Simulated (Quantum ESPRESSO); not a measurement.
# MgO (Periclase): the gap against the share of exact exchange, part 2 of 3

How does the gap of MgO (Periclase) depend on the share of exact exchange in a hybrid functional?

Quantum ESPRESSO 7.5; DFT PBE, scalar-relativistic, plane waves, PseudoDojo norm-conserving pseudopotentials, table sr-pbe-0.4.1-standard (the session's first sound run).

So far, gap on the ground-state mesh (eV): step 2 (ground state) 4.73.

The database entry behind the starting cell differs from later determinations by our own check (about 0.1 % long), so it need not match the best structure at ambient conditions.

### 3. Hybrid run, α = 0.01

A share α of the semilocal exchange (in the screened form, of its short-range part) is replaced by exact exchange; cell, mesh and files are the same in all hybrid runs, which are listed by α.

This step: DFT HSE-type hybrid, scalar-relativistic, plane waves, PseudoDojo norm-conserving pseudopotentials, table sr-pbe-0.4.1-standard (Quantum ESPRESSO 7.5).

File scf.in:

```
&CONTROL
  calculation = 'scf'
  prefix      = 'x'
  outdir      = './tmp'
  pseudo_dir  = './pseudo'
  tprnfor     = .false.
  tstress     = .false.
/
&SYSTEM
  ibrav        = 0
  nat          = 2
  ntyp         = 2
  ecutwfc      = 84.0
  input_dft    = 'hse'
  occupations  = 'fixed'
  nbnd         = 10
  nqx1         = 3
  nqx2         = 3
  nqx3         = 3
  ecutfock     = 126
  exx_fraction = 0.01
/
&ELECTRONS
  conv_thr         = 1.0d-08
  mixing_beta      = 0.7
  electron_maxstep = 100
/
ATOMIC_SPECIES
 Mg     24.3050  Mg.upf
 O      15.9990  O.upf
CELL_PARAMETERS angstrom
     0.000000000    2.108500000    2.108500000
     2.108500000    0.000000000    2.108500000
     2.108500000    2.108500000    0.000000000
ATOMIC_POSITIONS crystal
 Mg     0.000000000   0.000000000   0.000000000
 O      0.500000000   0.500000000   0.500000000
K_POINTS automatic
 6 6 6 0 0 0
```

On the command line:

```bash
> OMP_NUM_THREADS=1 mpirun -n 4 pw.x -nk 4 -in scf.in > scf.out
```

Log:

```text
[banner, memory and clock lines left out]
Program PWSCF v.7.5

     IMPORTANT: XC functional enforced from input :
     Exchange-correlation= HSE
                           (   1   4  12   4   0   0   0)
     EXX-fraction              =        0.25
     Any further DFT definition will be discarded
     Please, verify this is what you really want

     EXX fraction changed:   0.01
     Message from routine setup :
     BEWARE: nonlinear core correction is not consistent with hybrid XC
     Message from routine setup:
     using ibrav=0 with symmetry is DISCOURAGED, use correct ibrav instead

     EXX: q-point mesh:     3    3    3
     EXX: setup a grid of 189 q-points centered on each k-point
     (set verbosity='high' to see the list)

     G-vector sticks info

     bravais-lattice index     =            0
     lattice parameter (alat)  =       5.6349  a.u.
     unit-cell volume          =     126.5166 (a.u.)^3
     number of atoms/cell      =            2
     number of atomic types    =            2
     number of electrons       =        16.00
     number of Kohn-Sham states=           10
     kinetic-energy cutoff     =      84.0000  Ry
     charge density cutoff     =     336.0000  Ry
     cutoff for Fock operator  =     126.0000  Ry
     scf convergence threshold =      1.0E-08
     mixing beta               =       0.7000
     number of iterations used =            8  plain     mixing
     Exchange-correlation= HSE
                           (   1   4  12   4   0   0   0)
     EXX-fraction              =        0.01

     celldm(1)=   5.634916  celldm(2)=   0.000000  celldm(3)=   0.000000
     celldm(4)=   0.000000  celldm(5)=   0.000000  celldm(6)=   0.000000

     crystal axes: (cart. coord. in units of alat)
               a(1) = (   0.000000   0.707107   0.707107 )
               a(2) = (   0.707107   0.000000   0.707107 )
               a(3) = (   0.707107   0.707107   0.000000 )

     reciprocal axes: (cart. coord. in units 2 pi/alat)
               b(1) = ( -0.707107  0.707107  0.707107 )
               b(2) = (  0.707107 -0.707107  0.707107 )
               b(3) = (  0.707107  0.707107 -0.707107 )

     PseudoPot. # 1 for Mg read from file:
     ./pseudo/Mg.upf
     Pseudo is Norm-conserving, Zval = 10.0
     Using radial grid of 1510 points,  4 beta functions with:
                l(1) =   0
                l(2) =   0
                l(3) =   1
                l(4) =   1

     PseudoPot. # 2 for O  read from file:
     ./pseudo/O.upf
     Pseudo is Norm-conserving + core correction, Zval =  6.0
     Using radial grid of  936 points,  5 beta functions with:
                l(1) =   0
                l(2) =   0
                l(3) =   1
                l(4) =   1
                l(5) =   2

     atomic species   valence    mass     pseudopotential
     Mg               10.00    24.30500     Mg( 1.00)
     O                 6.00    15.99900     O ( 1.00)

     48 Sym. Ops., with inversion, found

   Cartesian axes

     site n.     atom                  positions (alat units)
         1        Mg     tau(   1) = (   0.0000000   0.0000000   0.0000000  )
         2        O      tau(   2) = (   0.7071068   0.7071068   0.7071068  )

     number of k points=    16
                       cart. coord. in units 2pi/alat
        k(    1) = (   0.0000000   0.0000000   0.0000000), wk =   0.0092593
        k(    2) = (   0.1178511   0.1178511  -0.1178511), wk =   0.0740741
        k(    3) = (   0.2357023   0.2357023  -0.2357023), wk =   0.0740741
        k(    4) = (  -0.3535534  -0.3535534   0.3535534), wk =   0.0370370
        k(    5) = (   0.2357023   0.0000000  -0.0000000), wk =   0.0555556
        k(    6) = (   0.3535534   0.1178511  -0.1178511), wk =   0.2222222
        k(    7) = (  -0.2357023  -0.4714045   0.4714045), wk =   0.2222222
        k(    8) = (  -0.1178511  -0.3535534   0.3535534), wk =   0.2222222
        k(    9) = (   0.0000000  -0.2357023   0.2357023), wk =   0.1111111
        k(   10) = (   0.4714045   0.0000000  -0.0000000), wk =   0.0555556
        k(   11) = (  -0.1178511  -0.5892557   0.5892557), wk =   0.2222222
        k(   12) = (  -0.0000000  -0.4714045   0.4714045), wk =   0.1111111
        k(   13) = (  -0.7071068   0.0000000   0.0000000), wk =   0.0277778
        k(   14) = (  -0.2357023  -0.4714045   0.7071068), wk =   0.2222222
        k(   15) = (  -0.1178511  -0.3535534   0.5892557), wk =   0.2222222
        k(   16) = (  -0.7071068   0.2357023   0.0000000), wk =   0.1111111

     Dense  grid:    13323 G-vectors     FFT dimensions: (  36,  36,  36)

     EXX: ACE will be initialized later

     Initial potential from superposition of free atoms

     starting charge      15.9992, renormalised to      16.0000
     Starting wfcs are    9 randomized atomic wfcs +    1 random wfcs

     per-process dynamical memory:    13.2 Mb

     Self-consistent Calculation

     iteration #  1     ecut=    84.00 Ry     beta= 0.70
     Davidson diagonalization with overlap
     ethr =  1.00E-02,  avg # of iterations =  3.8

     total energy              =    -151.93369624 Ry
     estimated scf accuracy    <       0.39158100 Ry

     iteration #  2     ecut=    84.00 Ry     beta= 0.70
     Davidson diagonalization with overlap
     ethr =  2.45E-03,  avg # of iterations =  2.1

     total energy              =    -152.04099356 Ry
     estimated scf accuracy    <       0.32911579 Ry

     iteration #  3     ecut=    84.00 Ry     beta= 0.70
     Davidson diagonalization with overlap
     ethr =  2.06E-03,  avg # of iterations =  2.0

     total energy              =    -152.10184098 Ry
     estimated scf accuracy    <       0.00151717 Ry

     iteration #  4     ecut=    84.00 Ry     beta= 0.70
     Davidson diagonalization with overlap
     ethr =  9.48E-06,  avg # of iterations =  3.6

     total energy              =    -152.10208840 Ry
     estimated scf accuracy    <       0.00047766 Ry

     iteration #  5     ecut=    84.00 Ry     beta= 0.70
     Davidson diagonalization with overlap
     ethr =  2.99E-06,  avg # of iterations =  2.0

     total energy              =    -152.10214009 Ry
     estimated scf accuracy    <       0.00001229 Ry

     iteration #  6     ecut=    84.00 Ry     beta= 0.70
     Davidson diagonalization with overlap
     ethr =  7.68E-08,  avg # of iterations =  2.1

     total energy              =    -152.10214476 Ry
     estimated scf accuracy    <       0.00000218 Ry

     iteration #  7     ecut=    84.00 Ry     beta= 0.70
     Davidson diagonalization with overlap
     ethr =  1.36E-08,  avg # of iterations =  1.1

     total energy              =    -152.10214469 Ry
[...]
k = 0.0000-0.2357 0.2357 (  1636 PWs)   bands (ev):

   -64.3526 -31.1513 -31.1252 -31.1133  -8.4667   5.4135   7.0913   7.7063
    15.6873  20.2787

          k = 0.4714 0.0000-0.0000 (  1644 PWs)   bands (ev):

   -64.3491 -31.1655 -31.1313 -31.1313  -8.0158   4.6185   6.9723   6.9723
    17.2878  18.1455

          k =-0.1179-0.5893 0.5893 (  1646 PWs)   bands (ev):

   -64.3470 -31.1750 -31.1434 -31.1335  -7.6913   4.2830   6.1422   6.8435
    17.8513  18.8134

          k =-0.0000-0.4714 0.4714 (  1652 PWs)   bands (ev):

   -64.3470 -31.1650 -31.1609 -31.1274  -7.6402   4.8270   4.9937   7.0326
    18.3376  20.2088

          k =-0.7071 0.0000 0.0000 (  1660 PWs)   bands (ev):

   -64.3463 -31.1816 -31.1384 -31.1384  -7.6280   3.9868   6.6826   6.6826
    17.2330  17.9852

          k =-0.2357-0.4714 0.7071 (  1646 PWs)   bands (ev):

   -64.3484 -31.1699 -31.1412 -31.1264  -7.8608   4.5145   6.1914   7.0147
    17.9975  19.1339

          k =-0.1179-0.3536 0.5893 (  1652 PWs)   bands (ev):

   -64.3470 -31.1724 -31.1497 -31.1312  -7.6402   4.4693   5.5837   6.7674
    18.5873  19.9550

          k =-0.7071 0.2357 0.0000 (  1646 PWs)   bands (ev):

   -64.3463 -31.1708 -31.1492 -31.1399  -7.5811   4.5059   5.8053   6.3651
    18.6154  19.4181

     highest occupied, lowest unoccupied level (ev):     8.0116   12.7445

!    total energy              =    -152.10214475 Ry
     estimated scf accuracy    <          2.3E-10 Ry

     convergence has been achieved in   9 iterations

     Using ACE for calculation of exact exchange

     EXX grid:     2975 G-vectors     FFT dimensions: (  24,  24,  24)
     ACE projected onto    10 (nbndproj) and applied to    10 (nbnd) bands

     EXX: now go back to refine exchange calculation

     per-process dynamical memory:   429.0 Mb

     Self-consistent Calculation

     iteration #  1     ecut=    84.00 Ry     beta= 0.70
     Davidson diagonalization with overlap
     ethr =  9.96E-11,  avg # of iterations =  5.1

     total energy              =    -152.09228215 Ry
     estimated scf accuracy    <       0.00000080 Ry

     iteration #  2     ecut=    84.00 Ry     beta= 0.70
     Davidson diagonalization with overlap
     ethr =  5.03E-09,  avg # of iterations =  1.0

     total energy              =    -152.09228216 Ry
     estimated scf accuracy    <       0.00000006 Ry

     iteration #  3     ecut=    84.00 Ry     beta= 0.70
     Davidson diagonalization with overlap
     ethr =  4.03E-10,  avg # of iterations =  2.0

     total energy              =    -152.09228216 Ry
     estimated scf accuracy    <       0.00000001 Ry

     iteration #  4     ecut=    84.00 Ry     beta= 0.70
     Davidson diagonalization with overlap
     ethr =  6.41E-11,  avg # of iterations =  2.0

     End of self-consistent calculation

          k = 0.0000 0.0000 0.0000 (  1639 PWs)   bands (ev):

[...]
k = 0.1179 0.1179-0.1179 (  1642 PWs)   bands (ev):

[...]
k = 0.2357 0.2357-0.2357 (  1634 PWs)   bands (ev):

[...]
k =-0.3536-0.3536 0.3536 (  1676 PWs)   bands (ev):

[...]
k = 0.2357 0.0000-0.0000 (  1647 PWs)   bands (ev):

[...]
k = 0.3536 0.1179-0.1179 (  1651 PWs)   bands (ev):

[...]
k =-0.2357-0.4714 0.4714 (  1641 PWs)   bands (ev):

[...]
k =-0.1179-0.3536 0.3536 (  1636 PWs)   bands (ev):

[...]
k = 0.0000-0.2357 0.2357 (  1636 PWs)   bands (ev):

[...]
k = 0.4714 0.0000-0.0000 (  1644 PWs)   bands (ev):

[...]
k =-0.1179-0.5893 0.5893 (  1646 PWs)   bands (ev):

[...]
k =-0.0000-0.4714 0.4714 (  1652 PWs)   bands (ev):

[...]
k =-0.7071 0.0000 0.0000 (  1660 PWs)   bands (ev):

[...]
k =-0.2357-0.4714 0.7071 (  1646 PWs)   bands (ev):

[...]
k =-0.1179-0.3536 0.5893 (  1652 PWs)   bands (ev):

[...]
k =-0.7071 0.2357 0.0000 (  1646 PWs)   bands (ev):

[...]
highest occupied, lowest unoccupied level (ev):     7.9625   12.7642

!    total energy              =    -152.09228216 Ry
     estimated scf accuracy    <          8.9E-11 Ry

     convergence has been achieved in   4 iterations

     Using ACE for calculation of exact exchange
     ACE projected onto    10 (nbndproj) and applied to    10 (nbnd) bands

     total energy              =    -152.09228218 Ry
     Harris-Foulkes estimate   =    -152.09228218 Ry
     est. exchange err (dexx)  =       0.00000002 Ry
     - averaged Fock potential =       0.40236587 Ry
     + Fock energy (ACE)       =      -0.20119103 Ry

     EXX: now go back to refine exchange calculation

     per-process dynamical memory:   427.3 Mb

     Self-consistent Calculation

     iteration #  1     ecut=    84.00 Ry     beta= 0.70
     Davidson diagonalization with overlap
     ethr =  6.41E-11,  avg # of iterations =  1.0

     Threshold (ethr) on eigenvalues was too large:
     Diagonalizing with lowered threshold

     Davidson diagonalization with overlap
     ethr =  7.43E-13,  avg # of iterations =  1.8

     End of self-consistent calculation

          k = 0.0000 0.0000 0.0000 (  1639 PWs)   bands (ev):

[...]
k = 0.1179 0.1179-0.1179 (  1642 PWs)   bands (ev):

[...]
k = 0.2357 0.2357-0.2357 (  1634 PWs)   bands (ev):

[...]
k =-0.3536-0.3536 0.3536 (  1676 PWs)   bands (ev):

[...]
k = 0.2357 0.0000-0.0000 (  1647 PWs)   bands (ev):

[...]
k = 0.3536 0.1179-0.1179 (  1651 PWs)   bands (ev):

[...]
k =-0.2357-0.4714 0.4714 (  1641 PWs)   bands (ev):

[...]
k =-0.1179-0.3536 0.3536 (  1636 PWs)   bands (ev):

[...]
k = 0.0000-0.2357 0.2357 (  1636 PWs)   bands (ev):

   -64.5930 -31.2870 -31.2609 -31.2489  -8.5796   5.3591   7.0418   7.6572
    15.7120  20.3054

          k = 0.4714 0.0000-0.0000 (  1644 PWs)   bands (ev):

   -64.5894 -31.3012 -31.2670 -31.2670  -8.1281   4.5597   6.9194   6.9194
    17.3174  18.1662

          k =-0.1179-0.5893 0.5893 (  1646 PWs)   bands (ev):

   -64.5874 -31.3107 -31.2790 -31.2692  -7.8026   4.2219   6.0883   6.7901
    17.8744  18.8431

          k =-0.0000-0.4714 0.4714 (  1652 PWs)   bands (ev):

   -64.5873 -31.3007 -31.2965 -31.2630  -7.7518   4.7687   4.9356   6.9799
    18.3649  20.2443

          k =-0.7071 0.0000 0.0000 (  1660 PWs)   bands (ev):

   -64.5867 -31.3174 -31.2741 -31.2741  -7.7391   3.9240   6.6285   6.6285
    17.2516  18.0111

          k =-0.2357-0.4714 0.7071 (  1646 PWs)   bands (ev):

   -64.5888 -31.3057 -31.2768 -31.2620  -7.9723   4.4551   6.1378   6.9641
    18.0289  19.1596

          k =-0.1179-0.3536 0.5893 (  1652 PWs)   bands (ev):

   -64.5874 -31.3081 -31.2854 -31.2668  -7.7513   4.4094   5.5279   6.7157
    18.6157  19.9906

          k =-0.7071 0.2357 0.0000 (  1646 PWs)   bands (ev):

   -64.5867 -31.3065 -31.2849 -31.2756  -7.6921   4.4456   5.7503   6.3118
    18.6402  19.4478

     highest occupied, lowest unoccupied level (ev):     7.9626   12.7643

!    total energy              =    -152.09228218 Ry
     estimated scf accuracy    <          1.3E-10 Ry

     convergence has been achieved in   1 iterations

     Using ACE for calculation of exact exchange
     ACE projected onto    10 (nbndproj) and applied to    10 (nbnd) bands

!!   total energy              =    -152.09228218 Ry
     Harris-Foulkes estimate   =    -152.09228218 Ry
     est. exchange err (dexx)  =          7.2E-13 Ry
     - averaged Fock potential =       0.40238198 Ry
     + Fock energy (ACE)       =      -0.20119096 Ry

     EXX self-consistency reached

     XML data file, charge density, pseudopotentials, collected wavefunctions
```

The job ended after 16 s (4 MPI ranks of Arm Neoverse V1, shared host; peak memory 0.45 GiB).

Numbers from this step:

```
free energy                 : -2069.3209 eV
energy per atom             : -1034.6605 eV
gap on the mesh of this run : 4.802 eV
```

At α = 0.01 the gap is 4.802 eV.

### 4. Hybrid run, α = 0.05

Against step 3, at the same geometry, the exact exchange changes.

Changes to scf.in since step 3:

```diff
@@ -20,3 +20,3 @@
   ecutfock     = 126
-  exx_fraction = 0.01
+  exx_fraction = 0.05
 /
```

Log:

```text
[banner, memory and clock lines left out]
Program PWSCF v.7.5

     IMPORTANT: XC functional enforced from input :
     Exchange-correlation= HSE
                           (   1   4  12   4   0   0   0)
     EXX-fraction              =        0.25
     Any further DFT definition will be discarded
     Please, verify this is what you really want

     EXX fraction changed:   0.05
     Message from routine setup :
     BEWARE: nonlinear core correction is not consistent with hybrid XC
[...]
estimated scf accuracy    <          7.2E-09 Ry

     convergence has been achieved in   1 iterations

     Using ACE for calculation of exact exchange
     ACE projected onto    10 (nbndproj) and applied to    10 (nbnd) bands

!!   total energy              =    -152.05294826 Ry
     Harris-Foulkes estimate   =    -152.05294826 Ry
     est. exchange err (dexx)  =          1.0E-09 Ry
     - averaged Fock potential =       2.01254046 Ry
     + Fock energy (ACE)       =      -1.00627454 Ry

     EXX self-consistency reached

     XML data file, charge density, pseudopotentials, collected wavefunctions
```

Run time: 16 s. Hardware: 4 MPI ranks; peak memory 0.45 GiB.

At α = 0.05 the gap is 5.079 eV, +277 meV from α = 0.01.

### 5. Hybrid run, α = 0.1

The geometry of step 4 again, with the exact exchange changed.

Changes to scf.in since step 4:

```diff
@@ -20,3 +20,3 @@
   ecutfock     = 126
-  exx_fraction = 0.05
+  exx_fraction = 0.1
 /
```

Log:

```text
[banner, memory and clock lines left out]
Program PWSCF v.7.5

     IMPORTANT: XC functional enforced from input :
     Exchange-correlation= HSE
                           (   1   4  12   4   0   0   0)
     EXX-fraction              =        0.25
     Any further DFT definition will be discarded
     Please, verify this is what you really want

     EXX fraction changed:   0.10
     Message from routine setup :
     BEWARE: nonlinear core correction is not consistent with hybrid XC
[...]
estimated scf accuracy    <          8.4E-09 Ry

     convergence has been achieved in   2 iterations

     Using ACE for calculation of exact exchange
     ACE projected onto    10 (nbndproj) and applied to    10 (nbnd) bands

!!   total energy              =    -152.00405346 Ry
     Harris-Foulkes estimate   =    -152.00405347 Ry
     est. exchange err (dexx)  =          8.6E-11 Ry
     - averaged Fock potential =       4.02666757 Ry
     + Fock energy (ACE)       =      -2.01333606 Ry

     EXX self-consistency reached

     XML data file, charge density, pseudopotentials, collected wavefunctions
```

It took 22 s on 4 MPI ranks; peak memory 0.45 GiB; 86 s of CPU time.

At α = 0.1 the gap is 5.429 eV, +350 meV from α = 0.05.

### 6. Hybrid run, α = 0.15

Against step 5, at the same geometry, the exact exchange changes.

Changes to scf.in since step 5:

```diff
@@ -20,3 +20,3 @@
   ecutfock     = 126
-  exx_fraction = 0.1
+  exx_fraction = 0.15
 /
```

Log:

```text
[banner, memory and clock lines left out]
Program PWSCF v.7.5

     IMPORTANT: XC functional enforced from input :
     Exchange-correlation= HSE
                           (   1   4  12   4   0   0   0)
     EXX-fraction              =        0.25
     Any further DFT definition will be discarded
     Please, verify this is what you really want

     EXX fraction changed:   0.15
     Message from routine setup :
     BEWARE: nonlinear core correction is not consistent with hybrid XC
[...]
estimated scf accuracy    <          2.0E-09 Ry

     convergence has been achieved in   1 iterations

     Using ACE for calculation of exact exchange
     ACE projected onto    10 (nbndproj) and applied to    10 (nbnd) bands

!!   total energy              =    -151.95540852 Ry
     Harris-Foulkes estimate   =    -151.95540852 Ry
     est. exchange err (dexx)  =          9.0E-10 Ry
     - averaged Fock potential =       6.04227309 Ry
     + Fock energy (ACE)       =      -3.02114363 Ry

     EXX self-consistency reached

     XML data file, charge density, pseudopotentials, collected wavefunctions
```

Run time: 21 s. Hardware: 4 MPI ranks; peak memory 0.45 GiB.

At α = 0.15 the gap is 5.782 eV, +354 meV from α = 0.1.

### 7. Hybrid run, α = 0.2

Against step 6, at the same geometry, the exact exchange changes.

Changes to scf.in since step 6:

```diff
@@ -20,3 +20,3 @@
   ecutfock     = 126
-  exx_fraction = 0.15
+  exx_fraction = 0.2
 /
```

Log:

```text
[banner, memory and clock lines left out]
Program PWSCF v.7.5

     IMPORTANT: XC functional enforced from input :
     Exchange-correlation= HSE
                           (   1   4  12   4   0   0   0)
     EXX-fraction              =        0.25
     Any further DFT definition will be discarded
     Please, verify this is what you really want

     EXX fraction changed:   0.20
     Message from routine setup :
     BEWARE: nonlinear core correction is not consistent with hybrid XC
[...]
estimated scf accuracy    <          2.3E-09 Ry

     convergence has been achieved in   2 iterations

     Using ACE for calculation of exact exchange
     ACE projected onto    10 (nbndproj) and applied to    10 (nbnd) bands

!!   total energy              =    -151.90705185 Ry
     Harris-Foulkes estimate   =    -151.90705186 Ry
     est. exchange err (dexx)  =          5.0E-09 Ry
     - averaged Fock potential =       8.05932819 Ry
     + Fock energy (ACE)       =      -4.02967810 Ry

     EXX self-consistency reached

     XML data file, charge density, pseudopotentials, collected wavefunctions
```

Run time: 21 s. Hardware: 4 MPI ranks; peak memory 0.45 GiB.

At α = 0.2 the gap is 6.140 eV, +357 meV from α = 0.15.

[end of part 2 of 3]

[Launcher and loader lines and one remark on files are left out of these logs.]

[Logs are printed without paths, hosts, clocks, repeated set-up lines and the standing remarks that a program may print on its own settings, such as how far it seeks lower states.]

[Hosts, paths, dates, database ids (printed as entryN), source tags and the programs' standing remarks are cut or masked in the printed files.]
